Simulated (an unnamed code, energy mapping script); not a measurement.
# Spin model of CrSe2 from collinear orders

How strongly do the moments of CrSe2 couple under LDA+U (2.8 eV)? The plan is to run several orders and fit a Heisenberg model.

Method: LDA with U = 2.8 eV on Cr d, ortho-atomic projectors, low accuracy preset; plane waves, U on orthogonalised atomic orbitals unless named otherwise, collinear spin, no spin–orbit coupling, in the unnamed code.

## (1) The starting structure

It takes space group P-3m1 (No. 164, trigonal). The conventional cell has a = 3.528 Å, b = 3.528 Å, c = 5.773 Å, α = 90.00°, β = 90.00°, γ = 120.00°. Nearest to Cr lie 6 Se at 2.49 Å. Se has 3 Cr at 2.49 Å nearest. Farther neighbours and most contacts between anions are not listed.

The cell comes from a database of computed structures, and need not be the one that the compound takes in experiment.

The U corrects the self-interaction that lets semilocal functionals spread d and f electrons too far. Its value here is typed, not computed. Settings are also changed on purpose: low accuracy preset.

## (2) Seed run in the crystal's own cell

A corrected shell can settle in several orbital fillings. One parallel run, with an occupation width a fifth wider than the orders use, therefore is to supply the occupation matrices. All orders start from them.

The input, input.yaml:

```yaml
crystal:
  lattice:
    - [3.528065804, 0.0, 0.0]
    - [-1.764032902, 3.055394612, 0.0]
    - [0.0, 0.0, 5.773026863]
  atoms:
    - { symbol: Cr, position: [0.0, 0.0, 0.0], spin: 3.0 }
    - { symbol: Se, position: [0.666666667, 0.333333333, 0.75285101] }
    - { symbol: Se, position: [0.333333333, 0.666666667, 0.24714899] }
magnetization:
  spin_polarized: true
kpoints:
  mp_grid: { grid: [12, 12, 6] }
hamiltonian:
  xc: lda
  hubbard:
    sites: [{ species: Cr, l: d, u_eff: 2.8 }]
    projectors: ortho-atomic
scf:
  occupations: { method: fermi_dirac, width: 0.06 }
output:
  eigenvalues: true
accuracy: low
```

Run with:

```
> dft run input.yaml --threads 4 --pin off --max-ram 8192MiB --backend cpu --events-out ev --progress --plain --runs-dir out
```

Numbers of over 12 decimals in the logs are rounded to 6 here.

Log:

```text
Engine: dft, aarch64-unknown-linux-gnu
Pseudopotentials: kind: paw
Pseudopotential: Cr, paw, valence charge 14, recommended cutoff 420 eV (normal), Cr.paw
Pseudopotential: Se, paw, valence charge 16, recommended cutoff 420 eV (normal), Se.paw
Functional definition: SPW92
  exchange = slater_x
  correlation = pw_c
Crystal: 3 atoms, lattice volume = 62.231 Å³
Basis set: ecut = 420 eV, 1213 PW (Γ)
Bands: 30, of which v1, the nominal top of the filled ones, is band 23 counted from 1 (22 counted from 0)
Symmetry: 12 space group operations
Space group: P-3m1 (ITA 164), of the structure as read, at distance tolerance 4.0e-5 Å
Magnetic group: BNS 164.85 (UNI 1315), of the structure as read, at distance tolerance 4.0e-5 Å
k-points: 100 of 864
Non-local potential: Cr, projectors of the file, l = 0: 3, l = 1: 2, l = 2: 3, l = 3: 1
Non-local potential: Se, projectors of the file, l = 0: 2, l = 1: 2, l = 2: 3, l = 3: 1
PAW form: soft (Blöchl's): semilocal exchange-correlation on the pseudo side does not see the compensation charge
PAW frozen core: Cr, regenerated for the run's functional, and the local potential with it (the file was generated under x = pbe(κ = 0.804, μ = 0.219515), c = pbe(β = 0.066725))
PAW frozen core: Se, regenerated for the run's functional, and the local potential with it (the file was generated under x = pbe(κ = 0.804, μ = 0.219515), c = pbe(β = 0.066725))
PAW one-centre angular grid: Cr, 590 points (default); XC on 64 Gauss nodes
PAW one-centre angular grid: Se, 590 points (default); XC on 64 Gauss nodes
Initial density: superposition of atomic densities (chi_scale 0.1, normalization cell, long waves kept (reshape's long-wave potential 0.06 eV rms))
Starting moments: Σ|m| = 3 μB on 1 of 3 sites
Initial wavefunctions: pseudopotential atomic-orbital guess
Functional: x = slater, c = lda
SCF iter   1: F=—  HF=-14088.658346 eV  |F-HF|=—  |Δ(HF+E_count)|=         —  Δρ=3.13e-2 (↑3.13e-2 ↓2.45e-2)  dr2=2.10e0  dr2_m=2.23e-1  M=2.565 μB ∫|m|=3.644 μB  β_m=1.00  ethr=3.10e-3  ⟨swp⟩=5.4  Hψ=21807  notcnv=0
preconditioner: auto → Kerker (q_TF=auto, 2.594 Å⁻¹)  [metal: Δε(μ)=0.015 eV  Ē_g=9.497 eV  σ=0.060 eV  W_gap=0.06  n_scr=22 (ndim 8)  ℏωp=20.0 eV  f_vac=0.020  D(μ)=1.66/eV (n_scr^D=10)]
spin=Collinear: Kerker preconditioning applied to the charge; magnetization (m = ρ↑ − ρ↓) channel mixes plain (no charge-response kernel on spin).
SCF iter   2: F=—  HF=-14088.817186 eV  |F-HF|=—  |Δ(HF+E_count)|=   1.59e-1  Δρ=1.59e-2 (↑1.59e-2 ↓1.56e-2)  dr2=1.39e0  dr2_m=8.28e-3  M=2.495 μB ∫|m|=3.881 μB  β_m=1.00  ethr=3.10e-3  ⟨swp⟩=2.0  Hψ=8614  notcnv=0  defer=320
[...]
SCF iter  10: F=—  HF=-14088.568514 eV  |F-HF|=—  |Δ(HF+E_count)|=   1.34e-4  Δρ=1.52e-4 (↑4.93e-5 ↓1.52e-4)  dr2=5.05e-5  dr2_m=3.11e-6  M=2.528 μB ∫|m|=3.813 μB  β_m=0.90  ethr=8.15e-7  ⟨swp⟩=2.2  Hψ=8050  notcnv=0  defer=333
SCF iter  11: F=—  HF=-14088.568514 eV  |F-HF|=—  |Δ(HF+E_count)|=   3.11e-7  Δρ=1.96e-5 (↑1.96e-5 ↓1.95e-5)  dr2=4.17e-6  dr2_m=7.15e-9  M=2.527 μB ∫|m|=3.809 μB  β_m=0.95  ethr=1.10e-7  ⟨swp⟩=1.4  Hψ=6095  notcnv=0  defer=333
SCF iter  12: F=—  HF=-14088.568514 eV  |F-HF|=—  |Δ(HF+E_count)|=   6.05e-7  Δρ=1.48e-5 (↑1.48e-5 ↓8.68e-6)  dr2=1.04e-6  dr2_m=2.56e-8  M=2.527 μB ∫|m|=3.809 μB  β_m=0.98  ethr=9.07e-9  ⟨swp⟩=1.9  Hψ=6295  notcnv=0  defer=333
SCF iter  13: F=—  HF=-14088.568514 eV  |F-HF|=—  |Δ(HF+E_count)|=   2.05e-8  Δρ=2.52e-5 (↑2.52e-5 ↓7.57e-6)  dr2=8.94e-7  dr2_m=4.93e-8  M=2.528 μB ∫|m|=3.809 μB  β_m=0.99  ethr=2.26e-9  ⟨swp⟩=2.0  Hψ=6969  notcnv=0  defer=333
SCF iter  14: F=-14088.568514 eV  HF=-14088.568514 eV  |F-HF|=6.20e-9  |Δ(HF+E_count)|=   9.70e-8  Δρ=1.98e-6 (↑1.98e-6 ↓1.27e-6)  dr2=8.06e-9  dr2_m=1.43e-10  M=2.527 μB ∫|m|=3.809 μB  ethr=2.17e-10  ⟨swp⟩=6.0  Hψ=18271  notcnv=0
SCF 1 converged in 14 iterations: F = -14088.568514 eV  dr2 = 8.06e-9
[...]
SCF converged after 14 iterations
Magnetization: 2.5274 μB (24.2637 up, 21.7363 down)
Absolute magnetization: 3.7781 μB (∫|ρ↑−ρ↓|, with the PAW one-centre terms)
Spin contamination: 0.3991 ħ² per cell (⟨S²⟩ above its minimum at these occupations)
Per-site moments (μB) at R_I (Å): [(2.840077, 1.025860), (-0.223638, 1.025860), (-0.223638, 1.025860)]
Free energy (F): -14088.568514 eV
Harris-Foulkes:  -14088.568514 eV  (|F-HF|=6.20e-9)
Internal energy: -14088.551998 eV  (E = F + TS)
E sigma→0 (E₀):  -14088.560256 eV
Entropy (-TS):   -0.016516 eV (-5.505 meV/atom)
Fermi energy:    9.116201 eV
--- Per-component energies (eV) ---
  E_band       = -998.354380
  E_kinetic    = 579.815133
  E_local      = -6666.852842  (includes V_loc(G=0)·N_el)
  E_nonlocal   = -1090.631685
  E_hartree    = 3186.369409
  E_xc         = -344.428229
  E_vxc        = -373.019944  (∫ρ·V_xc dr)
  E_hubbard    = 1.780674  (on-site DFT+U / exact-exchange correction)
  E_vhub       = -3.289860  (the Hubbard potential's part of the band-sum identity)
  E_paw        = -4797.785827  (= ΣΔE_a)
  E_vpaw       = 182.884543  (= ΣTr[D̂ρ^β])
  E_aug_tail   = -0.000888  (compensation charges beyond the density's cutoff)
  E_ewald      = -4961.617592
  E_core_change = 4.799849  (= ΣΔE_core)
  E_smearing   = -0.016516  (= −TS)
  E_closure    = -0.000000  (closes the sum)
  Σ components = -14088.568514   (vs F -14088.568514, Δ=0.00e0)
--- Band table (eV; the first three rows and the last of 200) ---
  k-point 0 ↑: bands = [... 19 lower, 7.3358, 7.3358, 7.8008, 10.0897, 10.0897, 10.2177, 11.9898, 11.9898, ... 3 higher]
  k-point 1 ↑: bands = [... 19 lower, 7.3334, 7.3334, 7.7466, 9.7603, 10.0299, 10.0299, 12.0734, 12.0734, ... 3 higher]
  k-point 2 ↑: bands = [... 19 lower, 7.3286, 7.3286, 7.5119, 8.9895, 9.9208, 9.9208, 12.2326, 12.2326, ... 3 higher]
  k-point 99 ↓: bands = [... 19 lower, 6.2880, 8.0009, 8.0009, 12.3681, 12.5767, 12.5767, 13.4036, 13.4036, ... 3 higher]
Occupation matrices written to <dir>
```

Elapsed: 13 s, on 4 threads of Arm Neoverse N1, shared host; peak memory 0.6 GiB; 44 s of CPU time.

Residual by cycle:

cycle, log10 residual and a bar from the least value:
```
        1        0.3 ##############################
        2        0.1 #############################
        3       -1.1 #########################
        5       -2.5 ####################
        6       -2.8 ###################
        7       -2.6 ####################
        8       -2.5 ####################
        9       -3.4 #################
       10       -4.3 ##############
       12       -6.0 ########
       13       -6.0 #######
       14       -8.1
```

The run finished with changed settings (acc = "low"); it serves as a test.

## (3) Run 1 (parallel; cell A, 6 atoms)

The parallel order is the zero of energy for this cell and mesh.

The input, input.yaml:

```yaml
crystal:
  lattice:
    - [-3.528065804, 0.0, 0.0]
    - [0.0, 6.110789224, 0.0]
    - [1.764032902, -3.055394612, -5.773026863]
  atoms:
    - { symbol: Cr, position: [0.0, 0.0, 0.0], spin: 3.0 }
    - { symbol: Cr, position: [0.5, 0.5, 0.0], spin: 3.0 }
    - { symbol: Se, position: [0.123574494, 0.790241162, 0.24714899] }
    - { symbol: Se, position: [0.623574495, 0.290241162, 0.24714899] }
    - { symbol: Se, position: [0.876425505, 0.209758838, 0.75285101] }
    - { symbol: Se, position: [0.376425505, 0.709758838, 0.75285101] }
magnetization:
  spin_polarized: true
kpoints:
  mp_grid: { grid: [11, 7, 11] }
hamiltonian:
  xc: lda
  hubbard:
    sites:
      - { species: Cr, l: d, u_eff: 2.8 }
      - { site: 0, l: d, u_eff: 2.8, starting_ns: [{ spin: up, occupation_matrix: cr1_major }, { spin: down, occupation_matrix: cr1_minor }] }
      - { site: 1, l: d, u_eff: 2.8, starting_ns: [{ spin: up, occupation_matrix: cr1_major }, { spin: down, occupation_matrix: cr1_minor }] }
    projectors: ortho-atomic
    occupation_matrices:
      cr1_major:
        matrix:
          - [0.953, 0.0, 0.0, 0.0, 0.0]
          - [0.0, 0.702, 0.0, 0.0, -0.165]
          - [0.0, 0.0, 0.702, -0.165, 0.0]
          - [0.0, 0.0, -0.165, 0.842, 0.0]
          - [0.0, -0.165, 0.0, 0.0, 0.842]
      cr1_minor:
        matrix:
          - [0.081, 0.0, 0.0, 0.0, 0.0]
          - [0.0, 0.23, 0.0, 0.0, 0.103]
          - [0.0, 0.0, 0.23, 0.103, 0.0]
          - [0.0, 0.0, 0.103, 0.157, 0.0]
          - [0.0, 0.103, 0.0, 0.0, 0.157]
scf:
  occupations: { method: fermi_dirac, width: 0.05 }
output:
  eigenvalues: true
accuracy: low
```

Log:

```text
[...]
Crystal: 6 atoms, lattice volume = 124.462 Å³
Basis set: ecut = 420 eV, 2429 PW (Γ)
Bands: 59, of which v1, the nominal top of the filled ones, is band 46 counted from 1 (45 counted from 0)
Symmetry: 8 space group operations
[...]
k-points: 234 of 847
[...]
Starting moments: Σ|m| = 6 μB on 2 of 6 sites
[...]
SCF iter   1: F=—  HF=-28177.753862 eV  |F-HF|=—  |Δ(HF+E_count)|=         —  Δρ=3.39e-2 (↑3.39e-2 ↓2.47e-2)  dr2=4.01e0  dr2_m=5.16e-1  M=5.271 μB ∫|m|=7.011 μB  β_m=1.00  ethr=3.10e-3  ⟨swp⟩=6.0  Hψ=94058  notcnv=0  defer=94
[...]
SCF iter  15: F=-28177.130172 eV  HF=-28177.130172 eV  |F-HF|=9.79e-10  |Δ(HF+E_count)|=   8.08e-9  Δρ=8.53e-7 (↑8.53e-7 ↓1.87e-7)  dr2=9.89e-10  dr2_m=2.77e-10  M=5.046 μB ∫|m|=7.620 μB  ethr=8.37e-11  ⟨swp⟩=1.0  Hψ=57420  notcnv=0
SCF 1 converged in 15 iterations: F = -28177.130172 eV  dr2 = 9.89e-10
[...]
SCF converged after 15 iterations
an eigenvalue changed by more than its tolerance at an iteration that met the thresholds in force, so the SCF went on 1 time: the last check found none over its tolerance
Magnetization: 5.0461 μB (48.5231 up, 43.4769 down)
Absolute magnetization: 7.5586 μB (∫|ρ↑−ρ↓|, with the PAW one-centre terms)
[...]
Per-site moments (μB) at R_I (Å): [(2.839352, 1.025860), (2.839352, 1.025860), (-0.224751, 1.025860), (-0.224751, 1.025860), (-0.224751, 1.025860), (-0.224751, 1.025860)]
Free energy (F): -28177.130172 eV
[...]
Internal energy: -28177.105896 eV  (E = F + TS)
E sigma→0 (E₀):  -28177.118034 eV
Entropy (-TS):   -0.024276 eV (-4.046 meV/atom)
Fermi energy:    9.104275 eV
[...]
--- Specified on-site occupations, and those of the state reported ---
  electrons in the specified blocks: 9.7920 specified, 9.7872 found
  site 0 (l=d) ↑: largest change of an orbital's occupation 0.0011; electrons 4.0410 specified, 4.0393 found; spectral distance 0.0010
[...]
site 0 (l=d) ↓: largest change of an orbital's occupation 0.0007; electrons 0.8550 specified, 0.8543 found; spectral distance 0.0009
[...]
--- Band table (eV; the first three rows and the last of 468) ---
  k-point 0 ↑: bands = [... 42 lower, 7.7118, 7.8006, 8.0952, 8.3072, 8.4707, 10.0916, 10.0917, 10.2165, ... 9 higher]
  k-point 1 ↑: bands = [... 42 lower, 7.7119, 7.7858, 8.0763, 8.2758, 8.4258, 10.0651, 10.0722, 10.0723, ... 9 higher]
  k-point 2 ↑: bands = [... 42 lower, 7.7124, 7.7345, 8.0100, 8.1932, 8.3382, 9.6870, 10.0220, 10.0222, ... 9 higher]
  k-point 233 ↓: bands = [... 42 lower, 8.2635, 8.4743, 11.3029, 11.4540, 12.5434, 12.5768, 12.7778, 12.7947, ... 9 higher]
Occupation matrices written to <dir>
```

The job ended after 2.3 min (4 threads; peak memory 2.6 GiB).

The run ends ferromagnetic.

## (4) Run 2 (compensated +−; cell A, 6 atoms)

This order reverses 4 of the 6 neighbours at 3.53 Å, 2 of the 2 neighbours at 5.77 Å and 4 of the 6 neighbours at 6.11 Å, counted for an average magnetic atom.

Edit input.yaml of step 3 so:

```diff
@@ -7,3 +7,3 @@
     - { symbol: Cr, position: [0.0, 0.0, 0.0], spin: 3.0 }
-    - { symbol: Cr, position: [0.5, 0.5, 0.0], spin: 3.0 }
+    - { symbol: Cr, position: [0.5, 0.5, 0.0], spin: -3.0 }
     - { symbol: Se, position: [0.123574494, 0.790241162, 0.24714899] }
@@ -22,3 +22,3 @@
       - { site: 0, l: d, u_eff: 2.8, starting_ns: [{ spin: up, occupation_matrix: cr1_major }, { spin: down, occupation_matrix: cr1_minor }] }
-      - { site: 1, l: d, u_eff: 2.8, starting_ns: [{ spin: up, occupation_matrix: cr1_major }, { spin: down, occupation_matrix: cr1_minor }] }
+      - { site: 1, l: d, u_eff: 2.8, starting_ns: [{ spin: up, occupation_matrix: cr1_minor }, { spin: down, occupation_matrix: cr1_major }] }
     projectors: ortho-atomic
```

Log:

```text
[...]
Crystal: 6 atoms, lattice volume = 124.462 Å³
Basis set: ecut = 420 eV, 2429 PW (Γ)
Bands: 59, of which v1, the nominal top of the filled ones, is band 46 counted from 1 (45 counted from 0)
Symmetry: 4 space group operations
[...]
k-points: 234 of 847
[...]
Starting moments: Σ|m| = 6 μB on 2 of 6 sites
Starting magnetic order: antiferromagnet; a translation exchanges its spin sublattices: spin-degenerate at every k-point
[...]
the translation (0.5, 0.5, 0) carries every atom to within crystal.symmetry.tolerance of an atom of its element with the starting moment reversed, but both spin channels are solved: the dense FFT box has an odd point count along it
SCF iter   1: F=—  HF=-28177.601062 eV  |F-HF|=—  |Δ(HF+E_count)|=         —  Δρ=2.93e-2 (↑2.93e-2 ↓2.93e-2)  dr2=3.79e0  dr2_m=4.90e-1  M=-0.000 μB ∫|m|=6.543 μB  β_m=1.00  ethr=3.10e-3  ⟨swp⟩=5.5  Hψ=90451  notcnv=0  defer=472
[...]
SCF iter  15: F=-28176.974119 eV  HF=-28176.974119 eV  |F-HF|=1.80e-9  |Δ(HF+E_count)|=   6.89e-8  Δρ=7.74e-7 (↑7.30e-7 ↓7.74e-7)  dr2=1.87e-9  dr2_m=2.40e-10  M=0.000 μB ∫|m|=6.722 μB  ethr=1.09e-10  ⟨swp⟩=7.7  Hψ=84696  notcnv=0
SCF 1 converged in 15 iterations: F = -28176.974119 eV  dr2 = 1.87e-9
[...]
SCF converged after 15 iterations
Magnetization: 0.0000 μB (46.0000 up, 46.0000 down)
Absolute magnetization: 6.7215 μB (∫|ρ↑−ρ↓|, with the PAW one-centre terms)
[...]
Per-site moments (μB) at R_I (Å): [(2.781028, 1.025860), (-2.781028, 1.025860), (0.033942, 1.025860), (-0.033941, 1.025860), (0.033942, 1.025860), (-0.033941, 1.025860)]
Free energy (F): -28176.974119 eV
[...]
Internal energy: -28176.950090 eV  (E = F + TS)
E sigma→0 (E₀):  -28176.962105 eV
Entropy (-TS):   -0.024029 eV (-4.005 meV/atom)
Fermi energy:    9.137052 eV
[...]
--- Specified on-site occupations, and those of the state reported ---
  electrons in the specified blocks: 9.7920 specified, 9.7810 found
[...]
--- Band table (eV; the first three rows and the last of 468) ---
  k-point 0 ↑: bands = [... 42 lower, 8.2756, 8.4328, 10.0027, 10.0035, 10.1207, 11.2048, 11.4402, 11.7580, ... 9 higher]
  k-point 1 ↑: bands = [... 42 lower, 8.2918, 8.3946, 9.9387, 9.9835, 9.9841, 11.2294, 11.4626, 11.7624, ... 9 higher]
  k-point 2 ↑: bands = [... 42 lower, 8.2868, 8.3086, 9.4938, 9.9334, 9.9338, 11.2919, 11.5071, 11.7508, ... 9 higher]
  k-point 233 ↓: bands = [... 42 lower, 7.8930, 7.9013, 8.2273, 8.5841, 8.6706, 11.0368, 11.4047, 12.2709, ... 9 higher]
Occupation matrices written to <dir>
```

The job ended after 2.1 min (4 threads; peak memory 2.6 GiB).

The run ends antiferromagnetic, 77.96 meV a magnetic atom above the parallel order of its cell (energies taken at zero occupation width, not the printed F).

## (5) Parallel start in cell B (6 atoms)

A new cell needs its own zero of energy.

This run holds the same structure in another cell (b 6.111 → 5.773 Å, c 6.766 → 6.111 Å, α 116.8 → 90.0°, β 105.1 → 90.0°).

The input, input.yaml:

```yaml
crystal:
  lattice:
    - [-3.528065804, 0.0, 0.0]
    - [0.0, 0.0, -5.773026863]
    - [0.0, -6.110789224, 0.0]
  atoms:
    - { symbol: Cr, position: [0.5, 0.0, 0.5], spin: 3.0 }
    - { symbol: Cr, position: [0.0, 0.0, 0.0], spin: 3.0 }
    - { symbol: Se, position: [0.0, 0.24714899, 0.333333334] }
    - { symbol: Se, position: [0.499999999, 0.24714899, 0.833333334] }
    - { symbol: Se, position: [0.500000001, 0.75285101, 0.166666666] }
    - { symbol: Se, position: [0.0, 0.75285101, 0.666666666] }
magnetization:
  spin_polarized: true
kpoints:
  mp_grid: { grid: [10, 6, 6] }
hamiltonian:
  xc: lda
  hubbard:
    sites:
      - { species: Cr, l: d, u_eff: 2.8 }
      - { site: 0, l: d, u_eff: 2.8, starting_ns: [{ spin: up, occupation_matrix: cr1_major }, { spin: down, occupation_matrix: cr1_minor }] }
      - { site: 1, l: d, u_eff: 2.8, starting_ns: [{ spin: up, occupation_matrix: cr1_major }, { spin: down, occupation_matrix: cr1_minor }] }
    projectors: ortho-atomic
    occupation_matrices:
      cr1_major:
        matrix:
          - [0.953, 0.0, 0.0, 0.0, 0.0]
          - [0.0, 0.702, 0.0, 0.0, -0.165]
          - [0.0, 0.0, 0.702, -0.165, 0.0]
          - [0.0, 0.0, -0.165, 0.842, 0.0]
          - [0.0, -0.165, 0.0, 0.0, 0.842]
      cr1_minor:
        matrix:
          - [0.081, 0.0, 0.0, 0.0, 0.0]
          - [0.0, 0.23, 0.0, 0.0, 0.103]
          - [0.0, 0.0, 0.23, 0.103, 0.0]
          - [0.0, 0.0, 0.103, 0.157, 0.0]
          - [0.0, 0.103, 0.0, 0.0, 0.157]
scf:
  occupations: { method: fermi_dirac, width: 0.05 }
output:
  eigenvalues: true
accuracy: low
```

Log:

```text
[...]
Crystal: 6 atoms, lattice volume = 124.462 Å³
Basis set: ecut = 420 eV, 2457 PW (Γ)
Bands: 59, of which v1, the nominal top of the filled ones, is band 46 counted from 1 (45 counted from 0)
Symmetry: 8 space group operations
[...]
k-points: 120 of 360
[...]
Starting moments: Σ|m| = 6 μB on 2 of 6 sites
[...]
k-point 0 ↑: bands = [... 42 lower, 7.7167, 7.7482, 7.8009, 7.9291, 8.2405, 10.0945, 10.0947, 10.2178, ... 9 higher]
  k-point 1 ↑: bands = [... 42 lower, 7.3570, 7.7563, 7.8269, 8.3297, 8.3922, 9.6662, 10.0105, 10.1729, ... 9 higher]
  k-point 2 ↑: bands = [... 42 lower, 7.2201, 7.6211, 8.0906, 8.6719, 8.8363, 8.9548, 9.7468, 9.7795, ... 9 higher]
  k-point 119 ↓: bands = [... 42 lower, 8.4015, 8.4015, 11.2679, 11.2679, 12.5357, 12.5357, 12.8247, 12.8247, ... 9 higher]
Occupation matrices written to <dir>
[key lines of the parts left out:]
SCF converged after 14 iterations
Magnetization: 5.0169 μB (48.5085 up, 43.4915 down)
Free energy (F): -28177.133163 eV
Fermi energy:    9.103975 eV
```

Run time: 72 s. Hardware: 4 threads; peak memory 1.5 GiB.

The run ends ferromagnetic. For each magnetic atom its energy differs from the parallel run of the first cell by -2.23 meV, an error that one common reference would have brought in.

[end of part 1 of 3]

[Logs and program files are shortened in this print: banners, set-up blocks, solver, clock and traceback lines can be left out without a mark of their own.]

[Logs are printed without paths, hosts, clocks, repeated set-up lines and the standing remarks that a program may print on its own settings, such as how far it seeks lower states.]

[Hosts, paths, dates, database ids (printed as entryN), source tags and the programs' standing remarks are cut or masked in the printed files.]

[Where a cell is said to come from a database of computed structures, the database is the Materials Project.]
